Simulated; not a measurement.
# The substitutional impurity Sn_Mg in MgO (Fm-3m) at charge 0, part 2 of 2

How does the lattice of MgO (Fm-3m) respond to Sn_Mg at charge 0, and which states lie at the filling edge? The model is a cell of 64 host atoms with 1 Mg taken out and 1 Sn put in.

Plane-wave PAW DFT, PBEsol; relaxation and single points of a defect supercell.

So far: Starting point; Relaxing the atoms, PBEsol.

### Step 3. Single point

Level of this step: plane-wave PAW DFT, PBEsol; single point of a neutral defect supercell on the structure relaxed with PBEsol.

This run also reports how far each state near the gap is spread.

q0.point/input.yaml reads:

```yaml
crystal:
  checkpoint: "../q0.relax_smeared.run"
  host: checkpoint
basis:
  ecutwfc: 420
  xc_grid: 2
hamiltonian:
  xc: pbesol
kpoints:
  mp_grid: { grid: [1, 1, 1] }
scf:
  occupations: { method: fermi_dirac, width: 0.01 }
  max_iter: 80
output:
  forces: true
  eigenvalues: true
  charged_corrections:
    epsilon: 3.25
    static_epsilon: 10.36
    defect_position: [0.5, 0.5, 0.5]
  eigenstates: { localisation: true }
  populations: true
  band_densities: [{ bands: [v1, v1] }, { bands: [c1, c1] }]
  write_density: true
  write_potential: true
  volumetric_format: npy
  elf: true
checkpoint:
  read: "../q0.relax_smeared.run"
  write: "../q0.point.run"
  compress: false
  write_wavefunctions: false
  write_every: 100000
```

The run is started by

```
dft run input.yaml --threads 4 --pin off --max-ram 9420MiB --backend cpu --events-out ev --progress --plain --runs-dir out
```

Numbers of over 12 decimals in the logs are rounded to 6 here.

The program printed:

```text
[...]
Warning: at least one further symmetry operation maps every atom of the structure, as the run holds it, onto an atom to within 2.27e-5 (fractional), and is not used: no operation is sought that the atoms, as the run holds them, miss by more than 2.00e-5, [...]
crystal.checkpoint: the structure is that of <dir>, a `relax` run, at its step 6: its result, under pbesol at a charge of 0 e; 64 atoms read, 0 with a starting moment; crystal.structure_sha256 for this input is
[...]
Crystal: 64 atoms, lattice volume = 598.645 Å³
Basis set: ecut = 420 eV, 11753 PW (Γ), exchange–correlation on 120×120×120 points (8 copies of the dense FFT grid, shifted against one another)
Bands: 322, of which v1, the nominal top of the filled ones, is band 258 counted from 1 (257 counted from 0)
Symmetry: 1 space group operations
[...]
k-points: 1
[...]
Stability of the state it starts from, as read at its close in the unpolarized treatment: not read negative (Ritz values of 1 − χ₀K, real part plus size of imaginary part, from 0.93 to 3.8, by its mixing steps under no symmetry)
[...]
SCF iter   1: F=—  HF=-83259.017133 eV  |F-HF|=—  |Δ(HF+E_count)|=         —  Δρ=1.14e-6  dr2=2.70e-9  ethr=1.67e-12  ⟨swp⟩=3.0  Hψ=793  notcnv=0
[...]
SCF iter   2: F=-83259.017133 eV  HF=-83259.017133 eV  |F-HF|=4.95e-10  |Δ(HF+E_count)|=   1.50e-9  Δρ=5.76e-7  dr2=7.75e-10  ethr=1.00e-12  ⟨swp⟩=7.0  Hψ=1588  notcnv=0
SCF 1 converged in 2 iterations: F = -83259.017133 eV  dr2 = 7.75e-10
[...]
SCF converged after 2 iterations
Free energy (F): -83259.017133 eV
[...]
Internal energy: -83259.017133 eV  (E = F + TS)
E sigma→0 (E₀):  -83259.017133 eV
Fermi energy:    12.377905 eV
[...]
--- Forces (eV/Å), atoms counted from 1 ---
  atom   1  Mg     0.00003708    -0.00011730    -0.00014996
  atom   2  Mg    -0.00003380     0.00017660     0.00021089
  [... 9 atoms left out ...]
  atom  12  Mg     0.00472397     0.00457842    -0.00004657
  [... 18 atoms left out ...]
  atom  31  O     -0.00237217     0.00023110    -0.00088710
  [... 2 atoms left out ...]
  atom  34  Mg     0.00007786     0.00428052     0.00486801
  [... 9 atoms left out ...]
  atom  44  Mg    -0.00438167     0.00480370    -0.00004434
  [... 1 atom left out ...]
  atom  46  O     -0.00020978    -0.00250464    -0.00081619
  [... 6 atoms left out ...]
  atom  53  O      0.00031870     0.00033145    -0.00116023
  [... 3 atoms left out ...]
  atom  57  Sn     0.00077686     0.00072841    -0.00059942
  [... 3 atoms left out ...]
  atom  61  O      0.00030819     0.00057635     0.00309713
  atom  62  O     -0.00079002     0.00155471    -0.00049023
  atom  63  O      0.00159462     0.00030370    -0.00062662
  [... 1 atom left out ...]
  max |Σ_I F_I| component: 1.18e-5 eV/Å
--- Band table (eV) ---
[...]
--- Löwdin populations: 64 sites ---
  site symbol       q [e]
     0     Mg      8.4765
     1     Mg      8.4750
  [... 9 atoms left out ...]
    11     Mg      8.4677
  [... 18 atoms left out ...]
    30      O      7.2430
  [... 2 atoms left out ...]
    33     Mg      8.4677
  [... 9 atoms left out ...]
    43     Mg      8.4677
  [... 1 atom left out ...]
    45      O      7.2430
  [... 6 atoms left out ...]
    52      O      7.2432
  [... 3 atoms left out ...]
    56     Sn     13.2957
  [... 3 atoms left out ...]
    60      O      7.2430
    61      O      7.2431
    62      O      7.2431
  [... 1 atom left out ...]
  spilling = 0.009096 (of n_electrons = 516.000000)
--- Band densities, each state counted as filled ---
  window                                       electrons  max residual (eV)  cut levels
  bands: [v1, v1]                               2.000000             3.3e-9           0
  bands: [c1, c1]                               2.000000             6.8e-6           0
```

Wall time 4.3 s (4 threads of Arm Neoverse V1, shared host); peak memory 0.85 GiB.

States next to the filling edge at the first k-point, on the run's own zero (eigenstates.tsv). The participation number counts the atoms that a state is spread over, of 64; bands count from 0.

```csv
spin,band,energy (eV),occupation,participation,largest share on,share
both,252,7.733,2.00,10.3,O6,0.19
both,253,7.736,2.00,14.2,O29,0.08
both,254,8.316,2.00,34.2,O7,0.04
both,255,8.316,2.00,34.1,O5,0.04
both,256,8.316,2.00,34.1,O6,0.04
both,257,11.217,2.00,8.7,Sn57,0.26
both,258,13.538,0.00,54.1,Sn57,0.06
both,259,14.758,0.00,12.6,Sn57,0.22
both,260,14.758,0.00,12.5,Sn57,0.22
both,261,14.758,0.00,12.8,Sn57,0.22
both,262,15.987,0.00,50.2,O8,0.03
```

Under PBEsol at the zone centre alone, the highest filled state is spread over 9 of 64 atoms, and the lowest empty one, 2.32 eV above it, is spread over 54 of 64 atoms.

Valence electrons by atom (Löwdin), nearest atoms first, with the excess over far atoms of the same element, which can also hold differences between inequivalent host sites (the log counts sites from 0):

| atom | distance from the centre (Å) | electrons | excess |
| --- | --- | --- | --- |
| Sn57 | 0.00 | 13.296 | - |
| O46 | 2.26 | 7.243 | -0.138 |
| O53 | 2.26 | 7.243 | -0.137 |
| O63 | 2.26 | 7.243 | -0.138 |
| O31 | 2.26 | 7.243 | -0.138 |
| O61 | 2.26 | 7.243 | -0.138 |
| O62 | 2.26 | 7.243 | -0.138 |
| Mg34 | 3.03 | 8.468 | -0.008 |

Smooth density of the highest filled band in the ac plane at fractional y = 0.500, through the centre, with atoms of Mg and O and Sn within 0.45 Å of it.

Values in Å⁻³, 13 rows by 16 columns, each cell a mean:
```
 0.00  0.00  0.00  0.00  0.01  0.00  0.00  0.01  0.01  0.00  0.00  0.01  0.00  0.00  0.00  0.00
 0.00  0.00  0.00  0.00  0.00  0.00  0.01  0.03  0.04  0.01  0.00  0.00  0.00  0.00  0.00  0.00
 0.00  0.00  0.00  0.00  0.00  0.00  0.00  0.05  0.10  0.01  0.00  0.00  0.00  0.00  0.00  0.00
 0.02  0.00  0.00  0.00  0.00  0.00  0.00  0.14  0.25  0.02  0.00  0.00  0.00  0.00  0.00  0.01
 0.00  0.00  0.00  0.00  0.00  0.00  0.01  0.02  0.03  0.02  0.01  0.00  0.00  0.00  0.00  0.00
 0.00  0.01  0.02  0.02  0.07  0.01  0.06  0.06  0.03  0.08  0.02  0.05  0.04  0.02  0.02  0.00
 0.01  0.02  0.05  0.11  0.30  0.03  0.07 -0.04 -0.13  0.07  0.02  0.20  0.19  0.08  0.03  0.01
 0.00  0.01  0.01  0.00  0.02  0.01  0.05  0.08  0.07  0.07  0.01  0.01  0.01  0.01  0.01  0.00
 0.00  0.00  0.00  0.00  0.00  0.00  0.01  0.02  0.03  0.01  0.00  0.00  0.00  0.00  0.00  0.00
 0.01  0.00  0.00  0.00  0.00  0.00  0.00  0.14  0.26  0.02  0.00  0.00  0.00  0.00  0.00  0.01
 0.00  0.00  0.00  0.00  0.00  0.00  0.00  0.04  0.08  0.01  0.00  0.00  0.00  0.00  0.00  0.00
 0.00  0.00  0.00  0.00  0.00  0.00  0.01  0.02  0.03  0.01  0.00  0.00  0.00  0.00  0.00  0.00
 0.00  0.00  0.00  0.00  0.02  0.00  0.00  0.00  0.01  0.00  0.00  0.01  0.00  0.00  0.00  0.00
```
Columns run along a (8.4 Å), rows up along c (8.4 Å). Atoms in or near the plane, at fractional coordinates: Mg at (0.00, 0.00), Mg at (0.25, 0.25), O at (0.00, 0.25), O at (0.25, 0.00), Mg at (0.00, 0.50), Mg at (0.25, 0.75), O at (0.00, 0.75), O at (0.23, 0.50), Mg at (0.50, 0.00), Mg at (0.75, 0.25), O at (0.50, 0.23), O at (0.75, 0.00), Sn at (0.50, 0.50), Mg at (0.75, 0.75) and more.

Smooth density of the lowest empty band in the ac plane at fractional y = 0.500, through the centre, with atoms of Mg and O and Sn within 0.45 Å of it.

Ten even steps from '0' (-5.17 × 1e-2 Å⁻³) to '9' (9.20 × 1e-2 Å⁻³), each cell a mean:
```
333345433333333334543333
333333333333333333333333
333333333333433333333333
333333333335643333333333
543333333337953333333334
643333333334533333333335
433333333334543333333334
333333333333333333333333
333333333334443333333333
333333333445554333333333
333454433454345434354333
333488543441035435596433
333466443452145434475333
333333333455454333333333
333333333344444333333333
333333333333333333333333
333333333334433333333333
543333333334543333333334
643333333336843333333335
433333333336843333333334
333333333334433333333333
333333333333333333333333
333334433333333333443333
333346533333333334653333
```
Columns run along a (8.4 Å), rows up along c (8.4 Å). Atoms in or near the plane, at fractional coordinates: Mg at (0.00, 0.00), Mg at (0.25, 0.25), O at (0.00, 0.25), O at (0.25, 0.00), Mg at (0.00, 0.50), Mg at (0.25, 0.75), O at (0.00, 0.75), O at (0.23, 0.50), Mg at (0.50, 0.00), Mg at (0.75, 0.25), O at (0.50, 0.23), O at (0.75, 0.00), Sn at (0.50, 0.50), Mg at (0.75, 0.75) and more.

ELF in the ac plane at fractional y = 0.500, through the centre, with atoms of Mg and O and Sn within 0.45 Å of it. It is the smooth field of the valence electrons, not physical close to the nuclei.

Values, 13 rows by 16 columns, each cell a mean:
```
0.31 0.13 0.54 0.76 0.74 0.69 0.13 0.27 0.30 0.12 0.49 0.77 0.73 0.72 0.17 0.27
0.41 0.27 0.17 0.33 0.35 0.20 0.23 0.47 0.50 0.34 0.15 0.31 0.35 0.22 0.19 0.38
0.70 0.72 0.16 0.31 0.32 0.13 0.59 0.73 0.64 0.76 0.18 0.28 0.32 0.16 0.53 0.76
0.66 0.73 0.17 0.33 0.34 0.14 0.52 0.74 0.71 0.69 0.16 0.31 0.34 0.17 0.55 0.74
0.52 0.32 0.15 0.25 0.23 0.12 0.20 0.31 0.33 0.25 0.12 0.19 0.26 0.18 0.22 0.47
0.26 0.12 0.57 0.77 0.76 0.41 0.26 0.21 0.16 0.28 0.27 0.69 0.76 0.71 0.21 0.21
0.32 0.21 0.69 0.61 0.68 0.51 0.25 0.07 0.02 0.22 0.32 0.74 0.53 0.78 0.28 0.34
0.20 0.10 0.43 0.70 0.67 0.33 0.24 0.25 0.23 0.28 0.23 0.58 0.72 0.58 0.16 0.15
0.71 0.50 0.11 0.17 0.19 0.08 0.26 0.46 0.49 0.36 0.11 0.14 0.21 0.09 0.33 0.67
0.57 0.75 0.19 0.35 0.33 0.17 0.59 0.72 0.63 0.76 0.18 0.34 0.32 0.21 0.58 0.71
0.77 0.63 0.13 0.23 0.26 0.09 0.51 0.76 0.73 0.70 0.15 0.20 0.27 0.11 0.44 0.76
0.25 0.14 0.27 0.54 0.56 0.36 0.14 0.28 0.31 0.18 0.24 0.52 0.57 0.40 0.13 0.21
0.33 0.18 0.59 0.71 0.64 0.74 0.16 0.33 0.33 0.16 0.55 0.74 0.61 0.76 0.20 0.33
```
Columns run along a (8.4 Å), rows up along c (8.4 Å). Atoms in or near the plane, at fractional coordinates: Mg at (0.00, 0.00), Mg at (0.25, 0.25), O at (0.00, 0.25), O at (0.25, 0.00), Mg at (0.00, 0.50), Mg at (0.25, 0.75), O at (0.00, 0.75), O at (0.23, 0.50), Mg at (0.50, 0.00), Mg at (0.75, 0.25), O at (0.50, 0.23), O at (0.75, 0.00), Sn at (0.50, 0.50), Mg at (0.75, 0.75) and more.

From the caveats of place-levels on the PBEsol run of this state at the zone centre alone, each cut to its opening words:

- charge 0: its only k-point is the zone centre, where a defect's energies can be off by tenths of an eV or more

### Step 4. What came out

* charge: 0
* total moment: none, the run has no spin polarisation
* energy gained in the first finished relaxation of this state as set up: 1.93 eV, from the randomly displaced start
* largest displacement from the ideal sites: 0.15 Å
* neighbours of Sn57: O 2.26, O 2.26, O 2.26, O 2.26, O 2.26, O 2.26 Å
* move of Sn57 off its site: 0.00 Å
* highest filled state at the first k-point: spread over 9 of 64 atoms
* lowest empty state at the first k-point: 2.32 eV above it, spread over 54 of 64 atoms

At charge 0 the cell relaxes by 1.93 eV from its start (a figure that depends in part on that start) in its first finished relaxation; after the last one (PBEsol) atoms stand up to 0.15 Å from the ideal sites; at the first k-point the highest filled state is spread over 9 of 64 atoms and the lowest empty one lies 2.32 eV above it. place-levels (PBEsol) holds charge 0 at 0 μB, and puts (+1/0) at 2.88 eV above the valence top, with a gap of 4.61 eV. The energy fell by 1.926 eV from the randomly displaced start; against the sites as typed, O53 ends farthest off, by 0.15 Å, once the mean shift is taken out. Limits: sampling at the zone centre alone can move energies of charged and open-shell states by tenths of an eV or more in cells of this size; the images are only 8.4 Å apart; PBEsol makes the gap too small and tends to spread out bound carriers; spin–orbit coupling, which can matter with heavy atoms, is left out.

[Logs are printed without paths, hosts, clocks, repeated set-up lines and the standing remarks that a program may print on its own settings, such as how far it seeks lower states.]

[Hosts, paths, dates, database ids (printed as entryN), source tags and the programs' standing remarks are cut or masked in the printed files.]

[A defect's name tells the site on which it was built; relaxed atoms can leave that site.]

[For some hosts the program warned that the k-mesh of the response run may be too coarse for force constants and the static dielectric constant; such warnings are not shown here.]
